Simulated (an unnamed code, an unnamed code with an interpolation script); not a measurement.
# GeSe (Pnma): quasiparticle bands by Wannier interpolation

G0W0 gives levels on a mesh alone; what do the bands of GeSe (Pnma) look like between the points?

Calculated with the unnamed code; LDA, Wannier functions and G0W0, plane waves, PAW.

The database entry behind the starting cell differs from later determinations by our own check (about 0.3 % short), so it need not match the best structure at ambient conditions.

## (1) The starting structure

It takes space group Pnma (No. 62, orthorhombic). The conventional cell has a = 10.790 Å, b = 3.820 Å, c = 4.380 Å, α = 90.00°, β = 90.00°, γ = 90.00°. Ge has 3 Se at 2.54 to 2.58 Å nearest. Se has 3 Ge at 2.54 to 2.58 Å nearest. Farther neighbours and most contacts between anions are not listed.

As a file:

```cif
data_structure
_symmetry_space_group_name_H-M 'Pnma'
_symmetry_Int_Tables_number 62
_cell_length_a 10.7900
_cell_length_b 3.8200
_cell_length_c 4.3800
_cell_angle_alpha 90.000
_cell_angle_beta 90.000
_cell_angle_gamma 90.000
_cell_volume 180.53
loop_
_atom_site_label
_atom_site_type_symbol
_atom_site_symmetry_multiplicity
_atom_site_Wyckoff_symbol
_atom_site_fract_x
_atom_site_fract_y
_atom_site_fract_z
_atom_site_occupancy
Ge1 Ge 4 c 0.12100 0.75000 0.89400 1
Se1 Se 4 c 0.85200 0.75000 0.49700 1
```

The cell and positions come from the Crystallography Open Database and are kept as given unless a step says otherwise. The default PAW set here is soft_2. Its files were made with PBE.

## (2) LDA bands

The cheap functional maps the bands first; the places of the edges decide which points the dearer methods must see.

This step: DFT, LDA, plane waves, PAW.

input.yaml reads:

```yaml
crystal:
  lattice:
    - [10.79, 0.0, 0.0]
    - [0.0, 3.82, 0.0]
    - [0.0, 0.0, 4.38]
  atoms:
    - { symbol: Ge, position: [0.121, 0.75, 0.894] }
    - { symbol: Ge, position: [0.621, 0.75, 0.606] }
    - { symbol: Ge, position: [0.379, 0.25, 0.394] }
    - { symbol: Ge, position: [0.879, 0.25, 0.106] }
    - { symbol: Se, position: [0.852, 0.75, 0.497] }
    - { symbol: Se, position: [0.352, 0.75, 0.003] }
    - { symbol: Se, position: [0.648, 0.25, 0.997] }
    - { symbol: Se, position: [0.148, 0.25, 0.503] }
kpoints:
  mp_grid: { grid: [2, 6, 4] }
  band_path:
    path:
      - [[0.0, 0.0, 0.0], [0.5, 0.0, 0.0], [0.5, 0.5, 0.0], [0.0, 0.5, 0.0], [0.0, 0.0, 0.0], [0.0, 0.0, 0.5], [0.5, 0.0, 0.5], [0.5, 0.5, 0.5], [0.0, 0.5, 0.5], [0.0, 0.0, 0.5]]
      - [[0.5, 0.0, 0.0], [0.5, 0.0, 0.5]]
      - [[0.0, 0.5, 0.0], [0.0, 0.5, 0.5]]
      - [[0.5, 0.5, 0.0], [0.5, 0.5, 0.5]]
    npoints: 10
hamiltonian:
  xc: lda
scf:
  occupations: { method: fermi_dirac, width: 0.02 }
  n_extra_bands: 96
output:
  eigenvalues: true
  fatbands: true
```

Started as:

```bash
$ dft run input.yaml --threads 16 --pin off --max-ram 64512MiB --backend cuda --events-out ev --progress --plain --runs-dir out --devices 1 --max-vram 157GiB
```

Numbers of over 12 decimals in the logs are rounded to 6 here.

The log of the run:

```text
scf.n_extra_bands = 96 over 60 filled bands (N_el = 120.0): the run solves 156 bands
GPUs: using 1 of 1 available (devices: 1).
Engine: dft, aarch64-unknown-linux-gnu
Pseudopotentials: kind: paw
Pseudopotential: Ge, paw, valence charge 14, recommended cutoff 420 eV (normal), Ge.paw
Pseudopotential: Se, paw, valence charge 16, recommended cutoff 420 eV (normal), Se.paw
Functional definition: SPW92
  exchange = slater_x
  correlation = pw_c
concurrent solve slots: 12 of 16 are kept, ahead of what memory takes: no pass of the eigensolver takes more rounds on 12
[...]
Crystal: 8 atoms, lattice volume = 180.534 Å³
Basis set: ecut = 420 eV, 3547 PW (Γ)
Bands: 156, of which v1, the nominal top of the filled ones, is band 60 counted from 1 (59 counted from 0)
Symmetry: 8 space group operations
Space group: Pnma (ITA 62), of the structure as read, at distance tolerance 5.7e-5 Å
k-points: 24 of 48
Non-local potential: Ge, projectors of the file, l = 0: 2, l = 1: 2, l = 2: 3, l = 3: 1
Non-local potential: Se, projectors of the file, l = 0: 2, l = 1: 2, l = 2: 3, l = 3: 1
PAW form: soft (Blöchl's): semilocal exchange-correlation on the pseudo side does not see the compensation charge
PAW frozen core: Ge, regenerated for the run's functional, and the local potential with it (the file was generated under x = pbe(κ = 0.804, μ = 0.219515), c = pbe(β = 0.066725))
PAW frozen core: Se, regenerated for the run's functional, and the local potential with it (the file was generated under x = pbe(κ = 0.804, μ = 0.219515), c = pbe(β = 0.066725))
PAW one-centre angular grid: Ge, 590 points (default); XC on 64 Gauss nodes
PAW one-centre angular grid: Se, 590 points (default); XC on 64 Gauss nodes
Initial density: superposition of atomic densities (neutral atoms: chi_scale 0, normalization atom), corrected by the library's trained network
Initial wavefunctions: pseudopotential atomic-orbital guess
[...]
Functional: x = slater, c = lda
SCF iter   1: F=—  HF=-38397.619182 eV  |F-HF|=—  |Δ(HF+E_count)|=         —  Δρ=4.47e-3  dr2=2.11e-2  ethr=1.77e-3  ⟨swp⟩=6.5  Hψ=17207  notcnv=0  defer=1136
preconditioner: auto → Resta (q_TF=auto, 2.549 Å⁻¹)  ε∞=1.5  [insulator: Δε(μ)=0.663 eV  Ē_g=33.568 eV  σ=0.020 eV  W_gap=1.00  n_scr=56 (ndim 8)  ℏωp=24.7 eV  f_vac=0.000  D(μ)=0.00/eV (n_scr^D=0)  ε∞_Penn≈1.5]
SCF iter   2: F=—  HF=-38397.611605 eV  |F-HF|=—  |Δ(HF+E_count)|=   7.58e-3  Δρ=2.21e-3  dr2=6.64e-3  ethr=1.75e-5  ⟨swp⟩=2.2  Hψ=5136  notcnv=0  defer=1984
SCF iter   3: F=—  HF=-38397.609994 eV  |F-HF|=—  |Δ(HF+E_count)|=   1.61e-3  Δρ=5.71e-4  dr2=4.50e-4  ethr=5.53e-6  ⟨swp⟩=2.0  Hψ=2134  notcnv=0  defer=1984
SCF iter   4: F=—  HF=-38397.609847 eV  |F-HF|=—  |Δ(HF+E_count)|=   1.47e-4  Δρ=1.23e-4  dr2=3.30e-5  ethr=3.75e-7  ⟨swp⟩=2.0  Hψ=2544  notcnv=0  defer=1984
SCF iter   5: F=—  HF=-38397.609816 eV  |F-HF|=—  |Δ(HF+E_count)|=   3.10e-5  Δρ=3.09e-5  dr2=1.21e-6  ethr=2.75e-8  ⟨swp⟩=2.9  Hψ=3009  notcnv=0  defer=1984
SCF iter   6: F=-38397.609816 eV  HF=-38397.609816 eV  |F-HF|=2.17e-8  |Δ(HF+E_count)|=   2.47e-7  Δρ=5.42e-6  dr2=4.84e-8  ethr=8.33e-11  ⟨swp⟩=8.4  Hψ=21396  notcnv=0
SCF 1 converged in 6 iterations: F = -38397.609816 eV  dr2 = 4.84e-8
[...]
NSCF: frozen V_eff on 124 k-points
SCF converged after 6 iterations
Free energy (F): -38397.609816 eV
Harris-Foulkes:  -38397.609816 eV  (|F-HF|=2.17e-8)
Internal energy: -38397.609816 eV  (E = F + TS)
E sigma→0 (E₀):  -38397.609816 eV
Fermi energy:    8.805509 eV
--- Per-component energies (eV) ---
  E_band       = -2098.945573
  E_kinetic    = 917.513238
  E_local      = -18692.181387  (includes V_loc(G=0)·N_el)
  E_nonlocal   = -687.030207
  E_hartree    = 8697.676636
  E_xc         = -715.206039
  E_vxc        = -653.814269  (∫ρ·V_xc dr)
  E_paw        = -15053.973180  (= ΣΔE_a)
  E_vpaw       = -378.783512  (= ΣTr[D̂ρ^β])
  E_aug_tail   = -0.001330  (compensation charges beyond the density's cutoff)
  E_ewald      = -12880.910302
  E_core_change = 16.502754  (= ΣΔE_core)
  E_smearing   = -0.000000  (= −TS)
  E_closure    = 0.000000  (closes the sum)
  Σ components = -38397.609816   (vs F -38397.609816, Δ=0.00e0)
--- Band table (eV; the first three rows and the last of 24) ---
  k-point 0: bands = [... 56 lower, 7.2631, 7.4528, 7.7441]
  k-point 1: bands = [... 56 lower, 7.2177, 7.5475, 8.2209]
  k-point 2: bands = [... 56 lower, 7.5181, 7.5181, 8.1431]
  k-point 23: bands = [... 56 lower, 7.0721, 7.0721, 7.0721]
```

It took 3.7 s on 1 × NVIDIA GB200 with 16 threads of Arm Neoverse V2, shared host; peak memory 1.3 GiB; 21 s of CPU time.

Numbers from this step:

* filled bands: 60
* gap: 0.5938 eV
* valence top at: k = (0.000, 0.000, 0.350)
* conduction bottom at: Γ
* least direct gap: 0.6831 eV

The gap is indirect, with the least direct gap 0.09 eV higher.

The electronic bands at the labelled points (eV, zero at the top of the highest nominally filled band):

```
    point  band 57  band 58  band 59  band 60  band 61  band 62  band 63  band 64
        Γ    -1.29    -1.10    -0.81    -0.09     0.59     2.63     2.70     2.71
  halfway    -1.69    -1.38    -0.68    -0.16     1.39     2.40     2.52     2.83
        X    -1.60    -1.60    -0.39    -0.39     2.31     2.31     2.48     2.48
  halfway    -1.77    -1.77    -0.49    -0.49     1.49     1.49     2.45     2.45
        S    -1.62    -1.62    -1.62    -1.62     1.43     1.43     1.43     1.43
  halfway    -1.54    -1.54    -1.47    -1.47     1.24     1.24     1.29     1.29
        Y    -1.49    -1.49    -1.22    -1.22     1.10     1.10     1.14     1.14
  halfway    -1.62    -0.77    -0.76    -0.59     1.03     1.12     1.94     2.49
        Γ    -1.29    -1.10    -0.81    -0.09     0.59     2.63     2.70     2.71
  halfway    -1.34    -1.01    -0.33    -0.23     0.99     1.46     2.05     2.39
        Z    -1.04    -1.04    -0.41    -0.41     1.29     1.29     2.03     2.03
  halfway    -0.79    -0.79    -0.44    -0.44     1.29     1.29     2.06     2.06
        U    -0.65    -0.65    -0.51    -0.51     1.34     1.34     2.01     2.01
  halfway    -1.63    -1.63    -1.21    -1.21     2.72     2.72     3.27     3.27
        R    -1.48    -1.48    -1.48    -1.48     2.52     2.52     2.52     2.52
  halfway    -1.94    -1.94    -1.42    -1.42     2.62     2.62     2.94     2.94
        T    -2.26    -2.26    -1.55    -1.55     2.92     2.92     3.24     3.24
  halfway    -1.62    -1.62    -0.80    -0.80     1.69     1.69     3.30     3.30
        Z    -1.04    -1.04    -0.41    -0.41     1.29     1.29     2.03     2.03
jump to X    -1.60    -1.60    -0.39    -0.39     2.31     2.31     2.48     2.48
  halfway    -1.34    -1.34    -0.62    -0.62     1.90     1.90     2.53     2.53
        U    -0.65    -0.65    -0.51    -0.51     1.34     1.34     2.01     2.01
jump to Y    -1.49    -1.49    -1.22    -1.22     1.10     1.10     1.14     1.14
  halfway    -2.07    -2.07    -1.02    -1.02     1.43     1.43     2.87     2.87
        T    -2.26    -2.26    -1.55    -1.55     2.92     2.92     3.24     3.24
jump to S    -1.62    -1.62    -1.62    -1.62     1.43     1.43     1.43     1.43
```

## (3) Wannier functions (Ge:4s Ge:4p Se:4p) on 4×12×8

Localised functions give a small Hamiltonian that interpolates between mesh points at no cost.

This step: maximally localised Wannier functions, LDA, plane waves, PAW.

input.yaml, the sections that differ from step 2:

```yaml
kpoints:
  mp_grid: { grid: [2, 6, 4] }
scf:
  occupations: { method: fixed }
  n_extra_bands: 96
output:
  wannier:
    kmesh: [4, 12, 8]
    projections:
      - { species: Ge, l: s, shell: 4 }
      - { species: Ge, l: p, shell: 4 }
      - { species: Se, l: p, shell: 4 }
    minimise: true
    write_hr: true
    seedname: w
    conv_tol: 1.0e-06
    max_iter: 20000
    stability_check: false
    disentanglement:
      window: [-0.71, 16.61]
      frozen_window: [-0.71, 11.75]
      conv_tol: 1.0e-08
# crystal, hamiltonian: as in step 2
```

The log of the run:

```text
[...]
GPUs: using 1 of 1 available (devices: 1).
[...]
Crystal: 8 atoms, lattice volume = 180.534 Å³
Basis set: ecut = 420 eV, 3547 PW (Γ)
Bands: 156, of which v1, the nominal top of the filled ones, is band 60 counted from 1 (59 counted from 0)
Symmetry: 8 space group operations
[...]
k-points: 24 of 48
[...]
SCF iter   1: F=—  HF=-38397.619398 eV  |F-HF|=—  |Δ(HF+E_count)|=         —  Δρ=4.48e-3  dr2=2.12e-2  ethr=1.77e-3  ⟨swp⟩=4.2  Hψ=12351  notcnv=0  defer=2176
[...]
SCF iter   7: F=-38397.609816 eV  HF=-38397.609816 eV  |F-HF|=2.62e-10  |Δ(HF+E_count)|=   3.90e-8  Δρ=2.01e-6  dr2=5.14e-9  ethr=8.33e-11  ⟨swp⟩=11.4  Hψ=24249  notcnv=0
SCF 1 converged in 7 iterations: F = -38397.609816 eV  dr2 = 5.14e-9
[...]
NSCF: frozen V_eff on 24 k-points
the band table was solved once the SCF had ended and its energy, with any forces and stress, was formed, with the checks that follow a solve (12184 applications of the Hamiltonian). They found nothing against the state; the energy, forces and stress were not computed again (output.eigenvalues in the input reference)
[...]
SCF converged after 7 iterations
[...]
k-point 2: bands = [... 56 lower, 7.5181, 7.5181, 8.1432]
  k-point 23: bands = [... 56 lower, 7.0721, 7.0721, 7.0721]
Wannier search: line search 1 of at most 20000: gauge-dependent spread (as the search counts it) 14.3420510 Å², largest recent change 5.8e-1 Å² against conv_tol 1.0e-6 Å², 0 stops escaped
[...]
```

The job ended after 15 s (1 × NVIDIA GB200 with 16 threads; peak memory 2.1 GiB).

Numbers from this step:

```
gauge-invariant spread     : 60.50 Å²
diagonal spread            : 0.1466 Å²
off-diagonal spread        : 8.213 Å²
total spread               : 68.86 Å²
least projectability       : 0.3356
localisation steps         : 783
disentanglement steps      : 113
r.m.s. interpolation error : 7.03e-4 eV
r.m.s. error near the gap  : 9.93e-4 eV
```

Near the gap the model misses directly solved bands by 1.0 meV r.m.s. and by 9 meV at most in the window tested. This tests the starting bands, not the corrections carried with them.

Wannier functions, by row:

```
function  x (Å)  y (Å)   z (Å)  spread (Å²)  nearest atom  distance (Å)
       1  1.849  2.865   3.515        2.736           Ge1         0.675
       2  7.244  2.865   3.055        2.736           Ge2         0.675
       3  3.546  0.955   1.325        2.736           Ge3         0.675
       4  8.941  0.955   0.865        2.736           Ge4         0.675
       5  1.395  2.865   4.515        2.328           Ge1         0.606
       6  0.684  2.865   3.618        2.537           Ge1         0.689
       7  1.375  2.865   4.011        3.195           Ge1         0.118
       8   6.79  2.865   2.055        2.328           Ge2         0.606
       9  6.079  2.865   2.952        2.537           Ge2         0.689
      10   6.77  2.865   2.559        3.195           Ge2         0.118
      11      4  0.955   2.325        2.328           Ge3         0.606
      12  4.711  0.955   1.428        2.537           Ge3         0.689
      13   4.02  0.955   1.821        3.195           Ge3         0.118
      14  9.395  0.955  -0.135        2.328           Ge4         0.606
      15  10.11  0.955   0.762        2.537           Ge4         0.689
      16  9.415  0.955   0.369        3.195           Ge4         0.118
      17  9.158  2.865   2.244        2.101           Se5         0.076
      18  9.345  2.865   2.109        2.246           Se5         0.167
      19  9.155  2.865    2.24        2.072           Se5         0.074
      20  3.763  2.865  -0.054        2.101           Se6         0.076
      21   3.95  2.865   0.081        2.246           Se6         0.167
      22   3.76  2.865   -0.05        2.072           Se6         0.074
      23  7.027  0.955   4.434        2.101           Se7         0.076
      24   6.84  0.955   4.299        2.246           Se7         0.167
      25   7.03  0.955    4.43        2.072           Se7         0.074
      26  1.632  0.955   2.136        2.101           Se8         0.076
      27  1.445  0.955   2.271        2.246           Se8         0.167
      28  1.635  0.955    2.14        2.072           Se8         0.074
```

Frozen up to 3.19 eV; above it the model need not follow the bands. The electronic bands at the labelled points (eV, zero at the valence-band top):

```
    point  band 57  band 58  band 59  band 60  band 61  band 62  band 63  band 64
        Γ    -1.29    -1.10    -0.81    -0.09     0.59     2.63     2.70     2.71
  halfway    -1.69    -1.38    -0.68    -0.16     1.39     2.40     2.52     2.83
        X    -1.60    -1.60    -0.39    -0.39     2.31     2.31     2.48     2.48
  halfway    -1.77    -1.77    -0.49    -0.49     1.49     1.49     2.45     2.45
        S    -1.62    -1.62    -1.62    -1.62     1.43     1.43     1.43     1.43
  halfway    -1.54    -1.54    -1.47    -1.47     1.24     1.24     1.29     1.29
        Y    -1.49    -1.49    -1.22    -1.22     1.10     1.10     1.14     1.14
  halfway    -1.62    -0.77    -0.76    -0.59     1.03     1.12     1.94     2.49
        Γ    -1.29    -1.10    -0.81    -0.09     0.59     2.63     2.70     2.71
  halfway    -1.34    -1.01    -0.33    -0.23     0.99     1.46     2.05     2.39
        Z    -1.04    -1.04    -0.41    -0.41     1.29     1.29     2.03     2.03
  halfway    -0.79    -0.79    -0.44    -0.44     1.29     1.29     2.06     2.06
        U    -0.65    -0.65    -0.51    -0.51     1.34     1.34     2.01     2.01
  halfway    -1.63    -1.63    -1.21    -1.21     2.72     2.72     3.28     3.28
        R    -1.48    -1.48    -1.48    -1.48     2.52     2.52     2.52     2.52
  halfway    -1.94    -1.94    -1.42    -1.42     2.62     2.62     2.94     2.94
        T    -2.26    -2.26    -1.55    -1.55     2.92     2.92     3.25     3.25
  halfway    -1.62    -1.62    -0.80    -0.80     1.69     1.69     3.30     3.30
        Z    -1.04    -1.04    -0.41    -0.41     1.29     1.29     2.03     2.03
jump to X    -1.60    -1.60    -0.39    -0.39     2.31     2.31     2.48     2.48
  halfway    -1.34    -1.34    -0.62    -0.62     1.90     1.90     2.53     2.53
        U    -0.65    -0.65    -0.51    -0.51     1.34     1.34     2.01     2.01
jump to Y    -1.49    -1.49    -1.22    -1.22     1.10     1.10     1.14     1.14
  halfway    -2.07    -2.07    -1.02    -1.02     1.43     1.43     2.87     2.87
        T    -2.26    -2.26    -1.55    -1.55     2.92     2.92     3.25     3.25
jump to S    -1.62    -1.62    -1.62    -1.62     1.43     1.43     1.43     1.43
```

The same for Kohn-Sham, solved directly:

```
point  band 57  band 58  band 59  band 60  band 61  band 62  band 63  band 64
    Γ    -1.29    -1.10    -0.81    -0.09     0.59     2.63     2.70     2.71
    X    -1.60    -1.60    -0.39    -0.39     2.31     2.31     2.48     2.48
    S    -1.62    -1.62    -1.62    -1.62     1.43     1.43     1.43     1.43
    Y    -1.49    -1.49    -1.22    -1.22     1.10     1.10     1.14     1.14
    Γ    -1.29    -1.10    -0.81    -0.09     0.59     2.63     2.70     2.71
    Z    -1.04    -1.04    -0.41    -0.41     1.29     1.29     2.03     2.03
    U    -0.65    -0.65    -0.51    -0.51     1.34     1.34     2.01     2.01
    R    -1.48    -1.48    -1.48    -1.48     2.52     2.52     2.52     2.52
    T    -2.26    -2.26    -1.55    -1.55     2.92     2.92     3.24     3.24
    Z    -1.04    -1.04    -0.41    -0.41     1.29     1.29     2.03     2.03
    X    -1.60    -1.60    -0.39    -0.39     2.31     2.31     2.48     2.48
    U    -0.65    -0.65    -0.51    -0.51     1.34     1.34     2.01     2.01
    Y    -1.49    -1.49    -1.22    -1.22     1.10     1.10     1.14     1.14
    T    -2.26    -2.26    -1.55    -1.55     2.92     2.92     3.24     3.24
```

[end of part 1 of 3]

[Paths, hosts, dates, memory and timing lines, banners, echoed tables and standing remarks are left out of the program output.]

[Logs are printed without paths, hosts, clocks, repeated set-up lines and the standing remarks that a program may print on its own settings, such as how far it seeks lower states.]

[Runs of the session that timed out or met a known fault of the program may be left out.]

[Hosts, paths, dates, database ids (printed as entryN), source tags and the programs' standing remarks are cut or masked in the printed files.]
